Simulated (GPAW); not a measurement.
Planning a run of GPAW 26.7.0 on BaTiO3 (Pm-3m). The input:

```python
import json
import numpy as np
from gpaw.mpi import world
from gpaw.response.g0w0 import G0W0

gw = G0W0('full.gpw',
    filename='gw',
    kpts=[0, 9],
    bands=(18, 22),
    ecut=175,
    nbands=337,
    integrate_gamma='WS',
    ppa=True)
gw.calculate()
res = {mode: {k: v for k, v in r.items() if k != 'sigma_eskwn'}
       for mode, r in gw.all_results.items()}

if world.rank == 0:
    with open('result.json', 'w') as f:
        json.dump(res, f, default=lambda x: x.tolist())
```

```sh
mpirun -n 4 gpaw python run.py
```

The stored states that it reads are on a 4×4×4 mesh. Symmetry: Pm-3m, No. 221, cubic system. The conventional cell has a = 4.006 Å, b = 4.006 Å, c = 4.006 Å, α = 90.00°, β = 90.00°, γ = 90.00°. Nearest to Ba lie 12 O at 2.83 Å. Nearest to Ti lie 6 O at 2.00 Å. O has 2 Ti at 2.00 Å and 4 Ba at 2.83 Å nearest. Farther neighbours and most contacts between anions are not listed.

Q: Estimate wall time and host memory on 4 MPI ranks of Arm Neoverse V1, shared host.

It took 4.3 min; on shared hardware allow 2.2 min to 8.6 min. Peak host memory was 1.9 GiB.

The screening grows as filled bands × empty bands × pairs of k points, times the square of the screening basis for the matrix.

[Paths, hosts, dates, memory and timing lines, banners, echoed tables and standing remarks are left out of the program output.]

[Logs are printed without paths, hosts, clocks, repeated set-up lines and the standing remarks that a program may print on its own settings, such as how far it seeks lower states.]

[Runs of the session that timed out or met a known fault of the program may be left out.]

[Hosts, paths, dates, database ids (printed as entryN), source tags and the programs' standing remarks are cut or masked in the printed files.]
